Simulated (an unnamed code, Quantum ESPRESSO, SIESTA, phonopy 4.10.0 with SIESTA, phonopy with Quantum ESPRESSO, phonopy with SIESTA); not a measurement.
# Li3ClO (Pm-3m): converging finite-displacement phonons, part 2 of 3

Wanted: convergence of finite-displacement phonons of Li3ClO (Pm-3m).

Quantum ESPRESSO 7.5; DFT LDA, scalar-relativistic, plane waves, JTH PAW pseudopotentials (first level; the others are named where they enter).

So far, highest optical zone-centre mode (no LO-TO term) (cm⁻¹): step 5 (from forces to phonons, Quantum ESPRESSO LDA (own cell)) 604.

**7. From forces to phonons, k mesh 8×8×8**

Level of this step: DFT LDA, numerical atomic orbitals (TZP), PseudoDojo norm-conserving pseudopotentials converted to PSML (phonopy 4.10.0 with SIESTA).

Contents of phonons.py:

```python
import numpy as np
import phonopy

ph = phonopy.load('phonopy_disp.yaml', produce_fc=False, is_nac=False)
f = np.load('forces.npy')
ph.forces = f - f.mean(axis=1, keepdims=True)
ph.produce_force_constants()
ph.symmetrize_force_constants()
ph.run_qpoints([[0, 0, 0]])
print('THz', np.round(ph.qpoints.frequencies[0], 3))
ph.set_irreps([0, 0, 0], degeneracy_tolerance=0.05)
ph.show_irreps()
```

The run is started by

```
$ python phonons.py
```

Log:

```text
THz [-0.    -0.     0.     4.803  4.803  4.803  6.891  6.891  6.891 11.497
 11.497 11.497 18.052 18.052 18.052]

-------------------------------
  Irreducible representations
-------------------------------
q-point: [0. 0. 0.]
Point group: m-3m
Point group at q-point: m-3m

Original rotation matrices:

     1         2         3         4         5         6
 --------  --------  --------  --------  --------  --------
  1  0  0  -1  0  0   0 -1  0   0  1  0  -1  0  0   1  0  0
  0  1  0   0 -1  0   1  0  0  -1  0  0   0 -1  0   0  1  0
  0  0  1   0  0 -1   0  0  1   0  0 -1   0  0  1   0  0 -1

     7         8         9        10        11        12
 --------  --------  --------  --------  --------  --------
[...]
13        14        15        16        17        18
 --------  --------  --------  --------  --------  --------
[...]
37        38        39        40        41        42
[...]
43        44        45        46        47        48
[...]
Transformation matrix:

 1.000  0.000  0.000
 0.000  1.000  0.000
[...]
C2        sgd       C3        S6        C4        S4
[...]
C3        S6        C2        sgd       C3        S6
[...]
C4        S4        C3        S6        C4        S4
[...]
C3        S6        C2        sgd       C3        S6
 --------  --------  --------  --------  --------  --------
[...]
C2        sgd       C3        S6        C4        S4
 --------  --------  --------  --------  --------  --------
[...]
0  0 -1   0  0  1   0  0 -1   0  0  1   0  0 -1   0  0  1
  0 -1  0   0  1  0  -1  0  0   1  0  0   0  1  0   0 -1  0

Character table:

  1 (  -0.000): T1u
    ( 3,   0.0) ( 3, 180.0) ( 1,   0.0) ( 1, 180.0) ( 1, 180.0) ( 1,   0.0)
    ( 1,   0.0) ( 1, 180.0) ( 1, 180.0) ( 1,   0.0) ( 1, 180.0) ( 1,   0.0)
    ( 1, 180.0) ( 1,   0.0) ( 1, 180.0) ( 1,   0.0) ( 0,   0.0) ( 0,   0.0)
[...]
4 (   4.803): T1u
[...]
7 (   6.891): T2u
[...]
10 (  11.497): T1u
[...]
13 (  18.052): T1u
[...]
( 0,   0.0) ( 0,   0.0) ( 1, 180.0) ( 1,   0.0) ( 0,   0.0) ( 0,   0.0)
    ( 1, 180.0) ( 1,   0.0) ( 0,   0.0) ( 0,   0.0) ( 1,   0.0) ( 1, 180.0)
```

The highest optical mode goes from 603.9 cm⁻¹ in the first run to 602.2 cm⁻¹ in the same cell.

**8. The two compared: Quantum ESPRESSO LDA JTH PAW 50 (own cell) and SIESTA LDA TZP, k 8x8x8**

Both runs label their modes, so like is set beside like.

Numbers from this step:

- root-mean-square difference: 6.3 cm⁻¹
- largest difference: 9.09 cm⁻¹

Optical modes, paired by symmetry label. Frequencies side by side, by row:

```
q (reciprocal lattice)  mode  Quantum ESPRESSO LDA JTH PAW 50 (own cell) (cm⁻¹)  SIESTA LDA TZP, k 8x8x8 (cm⁻¹)
                 0 0 0     4                                              157.6                           160.2
                 0 0 0     5                                              157.6                           160.2
                 0 0 0     6                                              157.6                           160.2
                 0 0 0     7                                              221.7                           229.9
                 0 0 0     8                                              221.7                           229.9
                 0 0 0     9                                              221.7                           229.9
                 0 0 0    10                                              374.4                           383.5
                 0 0 0    11                                              374.4                           383.5
                 0 0 0    12                                              374.4                           383.5
                 0 0 0    13                                              603.9                           602.2
                 0 0 0    14                                              603.9                           602.2
                 0 0 0    15                                              603.9                           602.2
```

The largest difference on the solved modes is 9.1 cm⁻¹, 1.5 % of the first level's highest frequency, on a mode that goes from 374 to 384 cm⁻¹.

**9. Displaced cells, k mesh 2×2×2**

Contents of forces.py:

```python
import os
import numpy as np
from ase.io import read, write
from ase.units import Rydberg
from ase.calculators.siesta import Siesta
from ase.calculators.siesta.parameters import Species
from glob import glob

def calculator(label):
    return Siesta(label='siesta', directory=label, command='mpirun -n 2 siesta < PREFIX.fdf > PREFIX.out', xc='PW92', basis_set='TZP',
                  energy_shift=0.01 * Rydberg, mesh_cutoff=800 * Rydberg, spin='non-polarized', pseudo_path=os.path.abspath('pseudo'), symlink_pseudos=True,
                  species=[Species(symbol=e, basis_set='TZP', pseudopotential=e + '.psml') for e in ['Li', 'Cl', 'O']],
                  fdf_arguments={'kgrid.MonkhorstPack': ['2 0 0 0.0', '0 2 0 0.0', '0 0 2 0.0'], 'SCF.DM.Tolerance': 1e-6, 'MaxSCFIterations': 200, 'SCF.MustConverge': True,
                                 'ElectronicTemperature': '0.01 eV', 'SCF.Mixer.Weight': 0.2, 'SCF.Mixer.History': 8, 'Diag.ParallelOverK': True, 'PAO.Polarization.NonPerturbative': True,
                                 'Grid.CellSampling': ['0.5 0.5 0.0', '0.5 0.0 0.5', '0.0 0.5 0.5']})

forces = []
for name in sorted(glob('POSCAR-*')):
    atoms = read(name, format='vasp')
    atoms.calc = calculator(name.replace('POSCAR', 'disp'))
    forces.append(atoms.get_forces())
    print(name, 'energy', round(atoms.get_potential_energy(), 6), 'eV  largest force', round(float(abs(forces[-1]).max()), 5), 'eV/A', flush=True)
np.save('forces.npy', np.array(forces))
```

Contents of POSCAR:

```
Li Cl O 
 1.0000000000000000
     3.7802535999999978    0.0000000000000000    0.0000000000000000
     0.0000000000000000    3.7802535999999978    0.0000000000000000
     0.0000000000000000    0.0000000000000000    3.7802535999999978
 Li  Cl  O  
   3   1   1
Direct
  0.0000000000000000  0.4999999999999999  0.4999999999999999
  0.4999999999999999  0.0000000000000000  0.4999999999999999
  0.4999999999999999  0.4999999999999999  0.0000000000000000
  0.0000000000000000  0.0000000000000000  0.0000000000000000
  0.4999999999999999  0.4999999999999999  0.4999999999999999
```

Contents of displace.py:

```python
import phonopy
from phonopy.interface.calculator import read_crystal_structure, write_supercells_with_displacements

cell, info = read_crystal_structure('POSCAR', interface_mode='vasp')
ph = phonopy.Phonopy(cell, supercell_matrix=[1, 1, 1], primitive_matrix='P')
ph.generate_displacements(distance=0.02)
write_supercells_with_displacements('vasp', ph.supercell, ph.supercells_with_displacements)
ph.save('phonopy_disp.yaml')
print(len(ph.supercells_with_displacements), 'displaced supercells of', len(ph.supercell), 'atoms')
```

The run is started by

```
$ python displace.py
$ python forces.py
```

Log:

```text
POSCAR-001 energy -1482.712192 eV  largest force 0.10195 eV/A
POSCAR-002 energy -1482.712692 eV  largest force 0.04505 eV/A
POSCAR-003 energy -1482.711418 eV  largest force 0.16335 eV/A
```

The largest force components lie between 0.045 and 0.16 eV/Å.

**10. Force constants by phonopy, k mesh 2×2×2**

phonons.py is that of step 7.

The run is started by

```
$ python phonons.py
```

Log:

```text
THz [ 0.     0.     0.     3.837  3.837  3.837  5.898  5.898  5.898 10.958
 10.958 10.958 17.815 17.815 17.815]

-------------------------------
  Irreducible representations
-------------------------------
q-point: [0. 0. 0.]
Point group: m-3m
Point group at q-point: m-3m

Original rotation matrices:

     1         2         3         4         5         6
 --------  --------  --------  --------  --------  --------
  1  0  0  -1  0  0   0 -1  0   0  1  0  -1  0  0   1  0  0
  0  1  0   0 -1  0   1  0  0  -1  0  0   0 -1  0   0  1  0
  0  0  1   0  0 -1   0  0  1   0  0 -1   0  0  1   0  0 -1

     7         8         9        10        11        12
 --------  --------  --------  --------  --------  --------
[...]
13        14        15        16        17        18
 --------  --------  --------  --------  --------  --------
[...]
37        38        39        40        41        42
[...]
43        44        45        46        47        48
[...]
Transformation matrix:

 1.000  0.000  0.000
 0.000  1.000  0.000
[...]
C2        sgd       C3        S6        C4        S4
[...]
C3        S6        C2        sgd       C3        S6
[...]
C4        S4        C3        S6        C4        S4
[...]
C3        S6        C2        sgd       C3        S6
 --------  --------  --------  --------  --------  --------
[...]
C2        sgd       C3        S6        C4        S4
 --------  --------  --------  --------  --------  --------
[...]
0  0 -1   0  0  1   0  0 -1   0  0  1   0  0 -1   0  0  1
  0 -1  0   0  1  0  -1  0  0   1  0  0   0  1  0   0 -1  0

Character table:

  1 (  -0.000): T1u
    ( 3,   0.0) ( 3, 180.0) ( 1,   0.0) ( 1, 180.0) ( 1, 180.0) ( 1,   0.0)
    ( 1,   0.0) ( 1, 180.0) ( 1, 180.0) ( 1,   0.0) ( 1, 180.0) ( 1,   0.0)
    ( 1, 180.0) ( 1,   0.0) ( 1, 180.0) ( 1,   0.0) ( 0,   0.0) ( 0,   0.0)
[...]
4 (   3.837): T1u
[...]
7 (   5.898): T2u
[...]
10 (  10.958): T1u
[...]
13 (  17.815): T1u
[...]
( 0,   0.0) ( 0,   0.0) ( 1, 180.0) ( 1,   0.0) ( 0,   0.0) ( 0,   0.0)
    ( 1, 180.0) ( 1,   0.0) ( 0,   0.0) ( 0,   0.0) ( 1,   0.0) ( 1, 180.0)
```

The highest optical mode goes from 604 cm⁻¹ in the first run to 594 cm⁻¹ in the same cell.

**11. Side by side: Quantum ESPRESSO LDA JTH PAW 50 (own cell) and SIESTA LDA TZP, k 2x2x2**

Worked out from the results:

```yaml
root_mean_square_difference: 20.45 cm⁻¹
largest_difference: 29.6 cm⁻¹
```

Optical modes, paired by symmetry label. Frequencies side by side, by row:

```
q (reciprocal lattice)  mode  Quantum ESPRESSO LDA JTH PAW 50 (own cell) (cm⁻¹)  SIESTA LDA TZP, k 2x2x2 (cm⁻¹)
                 0 0 0     4                                              157.6                             128
                 0 0 0     5                                              157.6                             128
                 0 0 0     6                                              157.6                             128
                 0 0 0     7                                              221.7                           196.8
                 0 0 0     8                                              221.7                           196.8
                 0 0 0     9                                              221.7                           196.8
                 0 0 0    10                                              374.4                           365.5
                 0 0 0    11                                              374.4                           365.5
                 0 0 0    12                                              374.4                           365.5
                 0 0 0    13                                              603.9                           594.2
                 0 0 0    14                                              603.9                           594.2
                 0 0 0    15                                              603.9                           594.2
```

The largest difference on the solved modes is 29.6 cm⁻¹, 4.9 % of the first level's highest frequency, on a mode that goes from 158 to 128 cm⁻¹.

**12. Forces on displaced atoms, k mesh 3×3×3**

forces.py, as its differences from that of step 9:

```diff
@@ -12,3 +12,3 @@
                   species=[Species(symbol=e, basis_set='TZP', pseudopotential=e + '.psml') for e in ['Li', 'Cl', 'O']],
-                  fdf_arguments={'kgrid.MonkhorstPack': ['2 0 0 0.0', '0 2 0 0.0', '0 0 2 0.0'], 'SCF.DM.Tolerance': 1e-6, 'MaxSCFIterations': 200, 'SCF.MustConverge': True,
+                  fdf_arguments={'kgrid.MonkhorstPack': ['3 0 0 0.0', '0 3 0 0.0', '0 0 3 0.0'], 'SCF.DM.Tolerance': 1e-6, 'MaxSCFIterations': 200, 'SCF.MustConverge': True,
                                  'ElectronicTemperature': '0.01 eV', 'SCF.Mixer.Weight': 0.2, 'SCF.Mixer.History': 8, 'Diag.ParallelOverK': True, 'PAO.Polarization.NonPerturbative': True,
```

POSCAR is that of step 9.

displace.py is that of step 9.

The run is started by

```
$ python displace.py
$ python forces.py
```

Log:

```text
POSCAR-001 energy -1482.891522 eV  largest force 0.10532 eV/A
POSCAR-002 energy -1482.891997 eV  largest force 0.04695 eV/A
POSCAR-003 energy -1482.890658 eV  largest force 0.17865 eV/A
```

The largest force components lie between 0.047 and 0.18 eV/Å.

**13. From forces to phonons, k mesh 3×3×3**

phonons.py is that of step 10.

The run is started by

```
$ python phonons.py
```

Log:

```text
THz [-0.    -0.    -0.     4.772  4.772  4.772  7.122  7.122  7.122 11.614
 11.614 11.614 18.145 18.145 18.145]

-------------------------------
  Irreducible representations
-------------------------------
q-point: [0. 0. 0.]
Point group: m-3m
Point group at q-point: m-3m

Original rotation matrices:

     1         2         3         4         5         6
 --------  --------  --------  --------  --------  --------
  1  0  0  -1  0  0   0 -1  0   0  1  0  -1  0  0   1  0  0
  0  1  0   0 -1  0   1  0  0  -1  0  0   0 -1  0   0  1  0
  0  0  1   0  0 -1   0  0  1   0  0 -1   0  0  1   0  0 -1

     7         8         9        10        11        12
 --------  --------  --------  --------  --------  --------
[...]
13        14        15        16        17        18
 --------  --------  --------  --------  --------  --------
[...]
37        38        39        40        41        42
[...]
43        44        45        46        47        48
[...]
Transformation matrix:

 1.000  0.000  0.000
 0.000  1.000  0.000
[...]
C2        sgd       C3        S6        C4        S4
[...]
C3        S6        C2        sgd       C3        S6
[...]
C4        S4        C3        S6        C4        S4
[...]
C3        S6        C2        sgd       C3        S6
 --------  --------  --------  --------  --------  --------
[...]
C2        sgd       C3        S6        C4        S4
 --------  --------  --------  --------  --------  --------
[...]
0  0 -1   0  0  1   0  0 -1   0  0  1   0  0 -1   0  0  1
  0 -1  0   0  1  0  -1  0  0   1  0  0   0  1  0   0 -1  0

Character table:

  1 (  -0.000): T1u
    ( 3,   0.0) ( 3, 180.0) ( 1,   0.0) ( 1, 180.0) ( 1, 180.0) ( 1,   0.0)
    ( 1,   0.0) ( 1, 180.0) ( 1, 180.0) ( 1,   0.0) ( 1, 180.0) ( 1,   0.0)
    ( 1, 180.0) ( 1,   0.0) ( 1, 180.0) ( 1,   0.0) ( 0,   0.0) ( 0,   0.0)
[...]
4 (   4.772): T1u
[...]
7 (   7.122): T2u
[...]
10 (  11.614): T1u
[...]
13 (  18.145): T1u
[...]
( 0,   0.0) ( 0,   0.0) ( 1, 180.0) ( 1,   0.0) ( 0,   0.0) ( 0,   0.0)
    ( 1, 180.0) ( 1,   0.0) ( 0,   0.0) ( 0,   0.0) ( 1,   0.0) ( 1, 180.0)
```

The highest optical mode goes from 603.9 cm⁻¹ in the first run to 605.2 cm⁻¹ in the same cell.

**14. Side by side: Quantum ESPRESSO LDA JTH PAW 50 (own cell) and SIESTA LDA TZP, k 3x3x3**

Worked out from the results:

* root-mean-square difference: 10.29 cm⁻¹
* largest difference: 15.82 cm⁻¹

Optical modes, paired by symmetry label. Frequencies side by side, by row:

```
q (reciprocal lattice)  mode  Quantum ESPRESSO LDA JTH PAW 50 (own cell) (cm⁻¹)  SIESTA LDA TZP, k 3x3x3 (cm⁻¹)
                 0 0 0     4                                              157.6                           159.2
                 0 0 0     5                                              157.6                           159.2
                 0 0 0     6                                              157.6                           159.2
                 0 0 0     7                                              221.7                           237.6
                 0 0 0     8                                              221.7                           237.6
                 0 0 0     9                                              221.7                           237.6
                 0 0 0    10                                              374.4                           387.4
                 0 0 0    11                                              374.4                           387.4
                 0 0 0    12                                              374.4                           387.4
                 0 0 0    13                                              603.9                           605.2
                 0 0 0    14                                              603.9                           605.2
                 0 0 0    15                                              603.9                           605.2
```

The largest difference on the solved modes is 15.8 cm⁻¹, 2.6 % of the first level's highest frequency, on a mode that goes from 222 to 238 cm⁻¹.

**15. Displaced cells, k mesh 4×4×4**

forces.py, as its differences from that of step 12:

```diff
@@ -12,3 +12,3 @@
                   species=[Species(symbol=e, basis_set='TZP', pseudopotential=e + '.psml') for e in ['Li', 'Cl', 'O']],
-                  fdf_arguments={'kgrid.MonkhorstPack': ['3 0 0 0.0', '0 3 0 0.0', '0 0 3 0.0'], 'SCF.DM.Tolerance': 1e-6, 'MaxSCFIterations': 200, 'SCF.MustConverge': True,
+                  fdf_arguments={'kgrid.MonkhorstPack': ['4 0 0 0.0', '0 4 0 0.0', '0 0 4 0.0'], 'SCF.DM.Tolerance': 1e-6, 'MaxSCFIterations': 200, 'SCF.MustConverge': True,
                                  'ElectronicTemperature': '0.01 eV', 'SCF.Mixer.Weight': 0.2, 'SCF.Mixer.History': 8, 'Diag.ParallelOverK': True, 'PAO.Polarization.NonPerturbative': True,
```

POSCAR is that of step 12.

displace.py is that of step 12.

The run is started by

```
$ python displace.py
$ python forces.py
```

Log:

```text
POSCAR-001 energy -1482.880547 eV  largest force 0.1039 eV/A
POSCAR-002 energy -1482.880996 eV  largest force 0.04755 eV/A
POSCAR-003 energy -1482.879685 eV  largest force 0.1766 eV/A
```

The largest force components lie between 0.048 and 0.18 eV/Å.

**16. From forces to phonons, k mesh 4×4×4**

phonons.py is that of step 13.

The run is started by

```
$ python phonons.py
```

Log:

```text
THz [-0.    -0.     0.     4.791  4.791  4.791  6.827  6.827  6.827 11.456
 11.456 11.456 18.041 18.041 18.041]

-------------------------------
  Irreducible representations
-------------------------------
q-point: [0. 0. 0.]
Point group: m-3m
Point group at q-point: m-3m

Original rotation matrices:

     1         2         3         4         5         6
 --------  --------  --------  --------  --------  --------
  1  0  0  -1  0  0   0 -1  0   0  1  0  -1  0  0   1  0  0
  0  1  0   0 -1  0   1  0  0  -1  0  0   0 -1  0   0  1  0
  0  0  1   0  0 -1   0  0  1   0  0 -1   0  0  1   0  0 -1

     7         8         9        10        11        12
 --------  --------  --------  --------  --------  --------
[...]
13        14        15        16        17        18
 --------  --------  --------  --------  --------  --------
[...]
37        38        39        40        41        42
[...]
43        44        45        46        47        48
[...]
Transformation matrix:

 1.000  0.000  0.000
 0.000  1.000  0.000
[...]
C2        sgd       C3        S6        C4        S4
[...]
C3        S6        C2        sgd       C3        S6
[...]
C4        S4        C3        S6        C4        S4
[...]
C3        S6        C2        sgd       C3        S6
 --------  --------  --------  --------  --------  --------
[...]
C2        sgd       C3        S6        C4        S4
 --------  --------  --------  --------  --------  --------
[...]
0  0 -1   0  0  1   0  0 -1   0  0  1   0  0 -1   0  0  1
  0 -1  0   0  1  0  -1  0  0   1  0  0   0  1  0   0 -1  0

Character table:

  1 (  -0.000): T1u
    ( 3,   0.0) ( 3, 180.0) ( 1,   0.0) ( 1, 180.0) ( 1, 180.0) ( 1,   0.0)
    ( 1,   0.0) ( 1, 180.0) ( 1, 180.0) ( 1,   0.0) ( 1, 180.0) ( 1,   0.0)
    ( 1, 180.0) ( 1,   0.0) ( 1, 180.0) ( 1,   0.0) ( 0,   0.0) ( 0,   0.0)
[...]
4 (   4.791): T1u
[...]
7 (   6.827): T2u
[...]
10 (  11.456): T1u
[...]
13 (  18.041): T1u
[...]
( 0,   0.0) ( 0,   0.0) ( 1, 180.0) ( 1,   0.0) ( 0,   0.0) ( 0,   0.0)
    ( 1, 180.0) ( 1,   0.0) ( 0,   0.0) ( 0,   0.0) ( 1,   0.0) ( 1, 180.0)
```

The highest optical mode goes from 603.9 cm⁻¹ in the first run to 601.8 cm⁻¹ in the same cell.

(Continued in part 3 of 3.)

[Host names and launcher messages were left out of these logs when they were recorded.]

[Logs are printed without paths, hosts, clocks, repeated set-up lines and the standing remarks that a program may print on its own settings, such as how far it seeks lower states.]

[Hosts, paths, dates, database ids (printed as entryN), source tags and the programs' standing remarks are cut or masked in the printed files.]
